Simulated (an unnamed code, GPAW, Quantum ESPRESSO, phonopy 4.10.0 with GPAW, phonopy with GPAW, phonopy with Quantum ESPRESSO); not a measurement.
# C (P6_3/mmc once relaxed): phonons from several programs, part 2 of 2

Aim: the phonons of C (P6_3/mmc once relaxed) from the forces of several programs and bases.

Quantum ESPRESSO 7.5; DFT LDA, scalar-relativistic, plane waves, JTH PAW pseudopotentials (first level; the others are named where they enter).

So far, highest frequency (cm⁻¹): step 5 (from forces to phonons, Quantum ESPRESSO LDA (own cell)) 1603; step 7 (from forces to phonons, GPAW LDA sz(dzp)) 1810.

The database entry behind the starting cell differs from later determinations by our own check (an axis about 1.2 % long against later determinations), so it need not match the best structure at ambient conditions.

### 8. Side by side: Quantum ESPRESSO LDA JTH PAW 50 (own cell) and GPAW LDA sz(dzp)

Modes are matched by rank at each shared wavevector, so modes of unlike symmetry can be paired where their order differs.

Numbers from this step:

```yaml
root_mean_square_difference: 162.4 cm⁻¹
largest_difference: 275.0 cm⁻¹
root_mean_square_difference_on_the_path: 152.7 cm⁻¹
largest_difference_on_the_path: 277.6 cm⁻¹
```

The 12 of 45 modes that differ most. Frequencies side by side:

```
q (reciprocal lattice)  mode  Quantum ESPRESSO LDA JTH PAW 50 (own cell) (cm⁻¹)  GPAW LDA sz(dzp) (cm⁻¹)
                 0 0 0     9                                               1599                     1808
                 0 0 0    10                                               1599                     1808
                 0 0 0    11                                               1603                     1810
                 0 0 0    12                                               1603                     1810
              -0.5 0 0    11                                               1438                     1712
              -0.5 0 0    12                                               1438                     1713
              0 0 -0.5     9                                               1601                     1809
              0 0 -0.5    10                                               1601                     1809
              0 0 -0.5    11                                               1601                     1809
              0 0 -0.5    12                                               1601                     1809
           -0.5 0 -0.5    11                                               1438                     1713
           -0.5 0 -0.5    12                                               1438                     1713
```

Lines: Quantum ESPRESSO LDA JTH PAW 50 (own cell). The phonon branches at the labelled points (cm⁻¹):

| point | branch 1 | branch 2 | branch 3 | branch 4 | branch 9 | branch 10 | branch 11 | branch 12 |
| --- | --- | --- | --- | --- | --- | --- | --- | --- |
| Γ | 0 | 0 | 0 | 38 | 1599 | 1599 | 1603 | 1603 |
| halfway | 281 | 302 | 418 | 420 | 1527 | 1529 | 1569 | 1572 |
| M | 476 | 484 | 626 | 626 | 1375 | 1379 | 1438 | 1438 |
| halfway | 493 | 500 | 614 | 616 | 1326 | 1328 | 1474 | 1474 |
| K | 552 | 552 | 553 | 558 | 1256 | 1256 | 1494 | 1494 |
| halfway | 320 | 338 | 534 | 535 | 1520 | 1522 | 1544 | 1546 |
| Γ | 0 | 0 | 0 | 38 | 1599 | 1599 | 1603 | 1603 |
| halfway | 13 | 13 | 35 | 35 | 1599 | 1599 | 1602 | 1602 |
| A | 26 | 26 | 26 | 26 | 1601 | 1601 | 1601 | 1601 |
| halfway | 292 | 292 | 419 | 419 | 1528 | 1528 | 1571 | 1571 |
| L | 480 | 480 | 626 | 626 | 1377 | 1377 | 1438 | 1438 |
| halfway | 497 | 497 | 615 | 615 | 1328 | 1328 | 1474 | 1474 |
| H | 553 | 553 | 555 | 555 | 1256 | 1256 | 1494 | 1494 |
| halfway | 329 | 329 | 534 | 534 | 1521 | 1521 | 1545 | 1545 |
| A | 26 | 26 | 26 | 26 | 1601 | 1601 | 1601 | 1601 |
| L | 480 | 480 | 626 | 626 | 1377 | 1377 | 1438 | 1438 |
| halfway | 477 | 483 | 626 | 626 | 1375 | 1378 | 1438 | 1438 |
| M | 476 | 484 | 626 | 626 | 1375 | 1379 | 1438 | 1438 |
| H | 553 | 553 | 555 | 555 | 1256 | 1256 | 1494 | 1494 |
| halfway | 552 | 552 | 553 | 557 | 1256 | 1256 | 1494 | 1494 |
| K | 552 | 552 | 553 | 558 | 1256 | 1256 | 1494 | 1494 |

The same for GPAW LDA sz(dzp):

```
point  branch 1  branch 2  branch 3  branch 4  branch 9  branch 10  branch 11  branch 12
    Γ      -146       -62       -62         0      1808       1808       1810       1810
    M       392       393       495       496      1576       1576       1712       1713
    K       425       425       445       448      1409       1409       1772       1772
    Γ      -146       -62       -62         0      1808       1808       1810       1810
    A       -98       -98       -70       -70      1809       1809       1809       1809
    L       393       393       495       495      1576       1576       1713       1713
    H       426       426       446       446      1407       1407       1772       1772
    A       -98       -98       -70       -70      1809       1809       1809       1809
    L       393       393       495       495      1576       1576       1713       1713
    M       392       393       495       496      1576       1576       1712       1713
    H       426       426       446       446      1407       1407       1772       1772
    K       425       425       445       448      1409       1409       1772       1772
```

Differences on the mesh leave out the acoustic modes at Γ and count each listed wavevector once.

The largest difference on the solved modes is 275.0 cm⁻¹, 17 % of the first level's highest frequency, between 1438 and 1713 cm⁻¹ as paired by rank.

### 9. Forces on displaced supercells, GPAW LDA

A uniform real-space grid takes the place of plane waves; its spacing sets the accuracy.

This step: DFT LDA, scalar-relativistic, real-space grid, GPAW PAW setups (GPAW 26.7.0).

forces.py reads:

```python
import os
import numpy as np
from ase.io import read, write
from gpaw import GPAW, FermiDirac
from glob import glob
from ase.parallel import parprint, world

def calculator(label):
    return GPAW(mode='fd', h=0.14, xc='LDA', kpts={'size': (9, 9, 3), 'gamma': True}, occupations=FermiDirac(0.1),
                convergence={'forces': 1e-4, 'density': 1e-6}, maxiter=200, txt=label + '.txt')

forces = []
for name in sorted(glob('POSCAR-*')):
    atoms = read(name, format='vasp')
    atoms.calc = calculator(name.replace('POSCAR', 'disp'))
    forces.append(atoms.get_forces())
    parprint(name, 'energy', round(atoms.get_potential_energy(), 6), 'eV  largest force', round(float(abs(forces[-1]).max()), 5), 'eV/A', flush=True)
if world.rank == 0:
    np.save('forces.npy', np.array(forces))
```

POSCAR reads:

```
C 
 1.0000000000000000
     2.4430742958818272    0.0000000000000000    0.0000000000000000
    -1.2215371229409135    2.1157644180001993    0.0000000000000000
     0.0000000000000000    0.0000000000000000    6.6502605000000017
 C  
   4
Direct
  0.0000000000000000  0.0000000000000000  0.0024998999999999
  0.0000000000000000  0.0000000000000000  0.5024999000000000
  0.3333333333333333  0.6666666666666666  0.0024998999999999
  0.6666666666666666  0.3333333333333333  0.5024999000000000
```

displace.py reads:

```python
import phonopy
from phonopy.interface.calculator import read_crystal_structure, write_supercells_with_displacements

cell, info = read_crystal_structure('POSCAR', interface_mode='vasp')
ph = phonopy.Phonopy(cell, supercell_matrix=[2, 2, 2], primitive_matrix='P')
ph.generate_displacements(distance=0.02)
write_supercells_with_displacements('vasp', ph.supercell, ph.supercells_with_displacements)
ph.save('phonopy_disp.yaml')
print(len(ph.supercells_with_displacements), 'displaced supercells of', len(ph.supercell), 'atoms')
```

Command:

```
python displace.py
mpirun -n 4 gpaw python forces.py
```

Output:

```text
signal 9 (Killed).
```

The run ended with an error: “signal 9 (Killed)”.

The program stopped before it gave forces, so this level gives no phonons.

### 10. The ladder

Results are set side by side.

No LO-TO term in any row. Ladder, by row:

| level | volume (Å³/atom) | highest (cm⁻¹) | mean of the real modes (cm⁻¹) | deepest imaginary point, path included (cm⁻¹; 0: none) | zero-point energy (eV/cell) | supercell |
| --- | --- | --- | --- | --- | --- | --- |
| Quantum ESPRESSO LDA JTH PAW 50 (own cell) | 8.594 | 1603 | 943 | 0 | 0.7015 | 2x2x2 |
| GPAW LDA sz(dzp) | 8.594 | 1810 | 985.3 | -146 | – | 2x2x2 |

The highest mode spans 1602.8 to 1809.8 cm⁻¹ over the rows.

### 11. Results

| Item | Value |
| --- | --- |
| space group after relaxation | P6_3/mmc |
| highest optical zone-centre mode (no LO-TO term) (first level) | 1603 cm⁻¹ |
| lowest mode on the q mesh (acoustic ones at the zone centre apart) (first level) | 25.7 cm⁻¹ |
| highest frequency, Quantum ESPRESSO LDA JTH PAW 50 (own cell) | 1603 cm⁻¹ |
| highest frequency, GPAW LDA sz(dzp) | 1810 cm⁻¹ |

What this shows: In the first level's cell, GPAW LDA sz(dzp) misses Quantum ESPRESSO LDA JTH PAW 50 by 10 % of its highest frequency (root mean square). With Quantum ESPRESSO LDA, C (Graphite 2H) is stable on the wavevectors solved, and its spectrum reaches 1603 cm⁻¹. Imaginary modes count as negative numbers here; near zero a small change of the force constants moves a frequency far, so these shares overstate differences in soft modes and another measure could rank the levels otherwise. The forces of GPAW LDA sz(dzp) don't sum to zero, a ripple of the grid, which takes part in the differences above. Where modes are paired by rank, a crossing of modes can hide larger changes than these shares show. No phonons were obtained from GPAW LDA. These are harmonic frequencies at zero temperature: anharmonic shifts and linewidths and thermal expansion are left out. In a metal the frequencies hang on the k mesh and the smearing, most of all near Kohn anomalies. The unnamed code's run uses PAW files made for PBE under another functional. The q mesh stands for a supercell only 4.9 Å across, so branches between the solved wavevectors are rough. The electrons are smeared by 0.1 eV in the forces, which acts like an electron temperature; in a metal or semimetal, modes can move by several per cent with it and with the k mesh.

[Host names and launcher messages were left out of these logs when they were recorded.]

[Logs are printed without paths, hosts, clocks, repeated set-up lines and the standing remarks that a program may print on its own settings, such as how far it seeks lower states.]

[Hosts, paths, dates, database ids (printed as entryN), source tags and the programs' standing remarks are cut or masked in the printed files.]
